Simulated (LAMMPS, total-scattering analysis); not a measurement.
# Which pattern belongs to which temperature?

65SiO2-35SnO2 (mol %) (Si 21.5, Sn 11.8, O 66.7 atom %) was run from a melt by classical molecular dynamics (LAMMPS) with the Morse and Coulomb pair potential with partial charges (Pedone, Malavasi, Menziani, Cormack and Segre, J. Phys. Chem. B 110, 11780 (2006)), 999 atoms, and sampled at 300, 1500 and 2000 K. S(Q) is the Faber–Ziman total, Σ ci cj fi fj (Sij − 1)/⟨f⟩² + 1. Below 4 Å⁻¹ the partials are summed on the cell's own reciprocal vectors (from 0.26 Å⁻¹) and folded with a Gaussian of σ = 0.07 Å⁻¹; above it they are transforms of g(r) out to 12.1 Å, tapered over the last 40 %. X-rays take neutral-atom form factors, neutrons coherent lengths (Si 4.15071, Sn 6.2239, O 5.8037 fm). G(r) = 4πrρ₀[g(r) − 1] carries the resolution of a Lorch-windowed transform up to 18 Å⁻¹. The patterns are simulated, not measured. The potential has fixed partial charges and no three-body term, so angles and changes of cation coordination with composition are its weak points, and some glasses come out too dense.

X-ray S(Q):

| Q (Å⁻¹) | A | B | C |
| --- | --- | --- | --- |
| 1.00 | -0.14 | -0.18 | -0.18 |
| 1.25 | 0.13 | 0.04 | 0.08 |
| 1.50 | 0.53 | 0.50 | 0.52 |
| 1.75 | 1.24 | 1.29 | 1.29 |
| 2.00 | 1.34 | 1.40 | 1.30 |
| 2.25 | 1.03 | 1.05 | 1.02 |
| 2.50 | 0.63 | 0.56 | 0.60 |
| 2.75 | 0.33 | 0.31 | 0.26 |
| 3.00 | 0.52 | 0.38 | 0.52 |
| 3.25 | 0.80 | 1.03 | 0.82 |
| 3.50 | 1.11 | 1.17 | 1.08 |
| 3.75 | 1.28 | 1.27 | 1.42 |
| 4.00 | 1.39 | 1.46 | 1.43 |
| 4.25 | 1.33 | 1.36 | 1.31 |
| 4.50 | 1.13 | 1.21 | 1.14 |
| 4.75 | 0.93 | 0.94 | 0.94 |
| 5.00 | 0.84 | 0.78 | 0.83 |
| 5.25 | 0.87 | 0.82 | 0.87 |
| 5.50 | 0.95 | 0.93 | 0.97 |
| 5.75 | 1.02 | 1.05 | 1.01 |
| 6.00 | 1.02 | 1.02 | 1.00 |
| 6.25 | 0.99 | 0.97 | 0.98 |
| 6.50 | 0.95 | 0.98 | 0.96 |
| 6.75 | 0.95 | 0.94 | 0.96 |
| 7.00 | 1.00 | 0.97 | 0.99 |
| 7.25 | 1.04 | 1.05 | 1.04 |
| 7.50 | 1.06 | 1.07 | 1.07 |
| 7.75 | 1.05 | 1.05 | 1.05 |
| 8.00 | 1.01 | 1.03 | 1.01 |

Maxima of the X-ray G(r), r in Å (Å⁻²): A: 1.97 (0.8), 3.52 (1.3), 4.48 (0.3), 6.21 (0.1), 8.03 (0.2), 11.26 (0.2); B: 1.99 (1.2), 3.49 (1.6), 5.98 (0.1), 7.04 (0.1), 7.95 (0.2), 10.01 (0.2); C: 1.98 (0.9), 3.54 (1.3), 8.27 (0.2), 10.26 (0.1).

**Question.** Match A to C with the temperatures and say which state each is in.

The highest of the first maxima of G(r) sinks as thermal motion grows: B 1.58, C 1.29, A 1.26. The oscillations beyond 6 Å have r.m.s. B 0.12, C 0.08, A 0.09 Å⁻².

| pattern | T (K) | state | density (g/cm³) | largest m.s.d. (Å²) | Q6 |
| --- | --- | --- | --- | --- | --- |
| B | 300 | rigid | 3.671 | 0.07 | 0.03 |
| C | 1500 | rigid | 3.580 | 0.48 | 0.03 |
| A | 2000 | viscous | 3.537 | 1.14 | 0.03 |

Q6 is the global bond-order parameter: in a liquid or glass it falls as one over the root of the number of bonds (a few hundredths in 600 atoms, up to 0.15 in 64), and in a crystal it lies between about 0.1 and 0.65 by structure.

Measured cost of a run of the study that this comes from (LAMMPS, dynamics of 33872 steps in all, Si215Sn118O666, 999 atoms): 3.1 min on 1 thread of Arm Neoverse V1, shared host.
